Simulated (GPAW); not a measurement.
# AlN: what the settings do to the optical spectrum

Aim: to see which settings the spectrum of AlN depends on, and what each costs.

Main program and level: GPAW 26.7.0; DFT, PBE, plane-wave PAW (GPAW data sets), scalar-relativistic, RPA, optical limit.

Most raw output is cut from this account.

### 1. Starting point

It takes space group F-43m (No. 216, cubic). Conventional cell: a = 4.368 Å, b = 4.368 Å, c = 4.368 Å, α = 90.00°, β = 90.00°, γ = 90.00°. Al has 4 N at 1.89 Å nearest. Nearest to N lie 4 Al at 1.89 Å. Farther neighbours and most contacts between anions are not listed.

Structure file:

```
Al N
1.0
     0.00000    2.18399    2.18399
     2.18399    0.00000    2.18399
     2.18399    2.18399    0.00000
Al N
1 1
Direct
  0.00000 0.00000 0.00000
  0.25000 0.25000 0.25000
```

### 2. Ground state

First the ground state: is it a metal or has it a gap?

This step: DFT, PBE, plane-wave PAW (GPAW data sets), scalar-relativistic, ground state (GPAW 26.7.0).

Contents of gs.py:

```python
from ase import Atoms
from ase.dft.bandgap import bandgap
from gpaw import GPAW, PW, FermiDirac

atoms = Atoms(['Al', 'N'],
              cell=[[0.000000000000, 2.183993559600, 2.183993559600],
                    [2.183993559600, 0.000000000000, 2.183993559600],
                    [2.183993559600, 2.183993559600, 0.000000000000]],
              scaled_positions=[[0.000000000000, 0.000000000000, 0.000000000000],
                                [0.250000000000, 0.250000000000, 0.250000000000]],
              pbc=[True, True, True])
atoms.calc = GPAW(mode=PW(500), xc='PBE', kpts={'size': (9, 9, 9), 'gamma': True},
                  occupations=FermiDirac(0.05), maxiter=150, txt='gs.txt')
print('energy (eV)', atoms.get_potential_energy())
print('Fermi level (eV)', atoms.calc.get_fermi_level())
print('valence electrons', atoms.calc.get_number_of_electrons())
print('gap (eV)', bandgap(atoms.calc, output=None)[0])
print('direct gap (eV)', bandgap(atoms.calc, direct=True, output=None)[0])
atoms.calc.write('gs.gpw')
```

The run is started by

```
> OMP_NUM_THREADS=1 python gs.py
```

It took 3 s on 1 thread of Arm Neoverse V2, shared host; peak memory 0.12 GiB.

Read-outs, printed or worked out from the files:

* energy: -14.21 eV
* Fermi energy: 6.986 eV
* gap on the k-mesh: 3.463 eV
* direct gap on the mesh: 4.111 eV
* electrons: 8

There is a gap, 3.46 eV on this mesh (points off the mesh can give less), so no carriers' term is needed.

### 3. Bands for the response

The response needs many more empty bands than the density does.

This step: DFT, PBE, plane-wave PAW (GPAW data sets), scalar-relativistic, bands at fixed density (GPAW 26.7.0).

Contents of nscf.py:

```python
from ase.dft.bandgap import bandgap
from gpaw import GPAW, FermiDirac

calc = GPAW('gs.gpw').fixed_density(kpts={'size': (14, 14, 14), 'gamma': True}, nbands=23, convergence={'bands': 17},
                                    occupations=FermiDirac(0.001), txt='nscf.txt')
print('gap (eV)', bandgap(calc, output=None)[0])
print('direct gap (eV)', bandgap(calc, direct=True, output=None)[0])
print('top band over the Fermi level (eV)', min(calc.get_eigenvalues(kpt=k)[16] for k in range(len(calc.get_ibz_k_points()))) - calc.get_fermi_level())
calc.write('full.gpw', mode='all')
```

The run is started by

```
> OMP_NUM_THREADS=1 python nscf.py
```

The job ended after 12 s (1 thread; peak memory 0.16 GiB).

Read-outs, printed or worked out from the files:

| Item | Value |
| --- | --- |
| gap on the k-mesh | 3.278 eV |

### 4. Dielectric function, RPA

Local fields let the induced charge screen the field inside the cell, which as a rule lowers ε, most along directions where the density is uneven.

This step: DFT, PBE, plane-wave PAW (GPAW data sets), scalar-relativistic, RPA, optical limit (GPAW 26.7.0).

Contents of df.py:

```python
from gpaw.response.df import DielectricFunction

df = DielectricFunction('full.gpw', frequencies={'type': 'nonlinear', 'domega0': 0.03, 'omega2': 8},
                        ecut=60,
                        eta=0.1,
                        nbands=17,
                        txt='df.txt')
for direction in ['x']:
    df.get_dielectric_function(xc='RPA', direction=direction, filename=f'df_{direction}.csv')
```

The run is started by

```
> OMP_NUM_THREADS=1 python df.py
```

Run time: 2.8 s. Hardware: 1 thread; peak memory 0.2 GiB.

Read-outs, printed or worked out from the files:

* electronic dielectric constant ε∞, mean over x, y and z (by symmetry where fewer were run): 4.421
* main peak of Im epsilon, first axis: 7.288 eV

The Im ε, E ∥ x has structure finer than the step of the table below, so its rows give means over 1 eV, whole bins alone (the curve runs from 0 to 21.9 eV). Peaks (eV: height): 7.3: 8.04, 8.0: 8.03, 10.0: 4.69, 11.0: 4.82, 13.2: 4.84.

Values under the direct gap are tails of Lorentzian lines. Table of Im ε, E ∥ x by photon energy; means over each step:

| photon energy (eV) | Im ε, E ∥ x |
| --- | --- |
| 1 | 0.0112 |
| 2 | 0.0260 |
| 3 | 0.0546 |
| 4 | 0.287 |
| 5 | 1.65 |
| 6 | 3.81 |
| 7 | 6.36 |
| 8 | 6.36 |
| 9 | 2.98 |
| 10 | 4.05 |
| 11 | 4.17 |
| 12 | 3.92 |
| 13 | 4.44 |
| 14 | 3.16 |
| 15 | 2.54 |
| 16 | 1.49 |
| 17 | 1.04 |
| 18 | 0.786 |
| 19 | 0.510 |
| 20 | 0.410 |
| 21 | 0.365 |

### 5. ALDA kernel

The adiabatic LDA kernel adds short-range exchange and correlation to the response; in crystals it binds no excitons.

This step: DFT, PBE, plane-wave PAW (GPAW data sets), scalar-relativistic, linear-response TDDFT with the ALDA kernel, optical limit (GPAW 26.7.0).

df.py: that of step 4 with these lines changed.

```diff
@@ -8,2 +8,2 @@
 for direction in ['x']:
-    df.get_dielectric_function(xc='RPA', direction=direction, filename=f'df_{direction}.csv')
+    df.get_dielectric_function(xc='ALDA', direction=direction, filename=f'df_{direction}.csv')
```

The run is started by

```
> OMP_NUM_THREADS=1 python df.py
```

It took 3.2 s on 1 thread; peak memory 0.28 GiB.

Read-outs, printed or worked out from the files:

| Property | Result |
| --- | --- |
| electronic dielectric constant ε∞, mean over x, y and z (by symmetry where fewer were run) | 4.517 |
| main peak of Im epsilon, first axis | 7.278 eV |

The Im ε has structure finer than the step of the table below, so its rows give means over 0.5 eV, whole bins alone (the curve runs from 0 to 21.9 eV). Peaks (eV: height): base run 7.27: 8.04, 8.03: 8.03, 9.96: 4.69, 11.03: 4.82, 13.17: 4.84; ALDA kernel 5.92: 4.47, 7.27: 8.17, 8.03: 8.16, 9.75: 4.65, 11.33: 5.34, 12.59: 5.32.

The runs together. Table of Im ε by photon energy; means over each step:

| photon energy (eV) | base run | ALDA kernel |
| --- | --- | --- |
| 0.5 | 0.00535 | 0.00552 |
| 1.0 | 0.0111 | 0.0114 |
| 1.5 | 0.0176 | 0.0182 |
| 2.0 | 0.0257 | 0.0266 |
| 2.5 | 0.0365 | 0.0378 |
| 3.0 | 0.0529 | 0.0546 |
| 3.5 | 0.0844 | 0.0869 |
| 4.0 | 0.240 | 0.244 |
| 4.5 | 0.791 | 0.800 |
| 5.0 | 1.40 | 1.44 |
| 5.5 | 2.75 | 2.89 |
| 6.0 | 3.83 | 4.04 |
| 6.5 | 5.23 | 5.48 |
| 7.0 | 6.24 | 6.50 |
| 7.5 | 7.02 | 7.10 |
| 8.0 | 6.99 | 7.08 |
| 8.5 | 4.09 | 4.13 |
| 9.0 | 2.60 | 2.71 |
| 9.5 | 3.66 | 3.72 |
| 10.0 | 4.45 | 4.35 |
| 10.5 | 3.45 | 3.53 |
| 11.0 | 4.38 | 4.82 |
| 11.5 | 4.02 | 4.45 |
| 12.0 | 3.91 | 4.36 |
| 12.5 | 4.42 | 4.88 |
| 13.0 | 4.53 | 4.79 |
| 13.5 | 3.76 | 3.74 |
| 14.0 | 2.99 | 3.02 |
| 14.5 | 3.16 | 3.13 |
| 15.0 | 2.62 | 2.40 |
| 15.5 | 1.76 | 1.64 |
| 16.0 | 1.52 | 1.43 |
| 16.5 | 1.15 | 1.10 |
| 17.0 | 1.11 | 1.06 |
| 17.5 | 0.832 | 0.806 |
| 18.0 | 0.832 | 0.764 |
| 18.5 | 0.624 | 0.575 |
| 19.0 | 0.491 | 0.460 |
| 19.5 | 0.460 | 0.436 |
| 20.0 | 0.384 | 0.368 |
| 20.5 | 0.421 | 0.406 |
| 21.0 | 0.358 | 0.344 |
| 21.5 | 0.318 | 0.304 |

ε∞ goes from 4.42 to 4.52 and the main peak hardly moves (7.288 to 7.278 eV), at about the same cost with the bands' step included (this step alone took 3.2 s, against 2.8 s).

### 6. What came out

| Property | Result |
| --- | --- |
| electronic dielectric constant ε∞, mean over x, y and z (by symmetry where fewer were run) (RPA) | 4.42 |
| main peak of Im epsilon, first axis | 7.29 eV |

In words: ε∞ moves in “ALDA kernel” (+2 %). On the mesh the gap is 3.28 eV and the least direct gap 4.11 eV, so on this mesh the band edges lie at different points. In the base spectrum excitons and phonon-assisted transitions are missing; PBE gaps are as a rule too small, which pulls the onset down and ε∞ up. The sum runs over mesh points, so small or evenly spaced maxima can still be ripples of the mesh.

[Machine, clock and banner lines and Python warnings are left out of the logs.]

[Logs are printed without paths, hosts, clocks, repeated set-up lines and the standing remarks that a program may print on its own settings, such as how far it seeks lower states.]

[Hosts, paths, dates, database ids (printed as entryN), source tags and the programs' standing remarks are cut or masked in the printed files.]
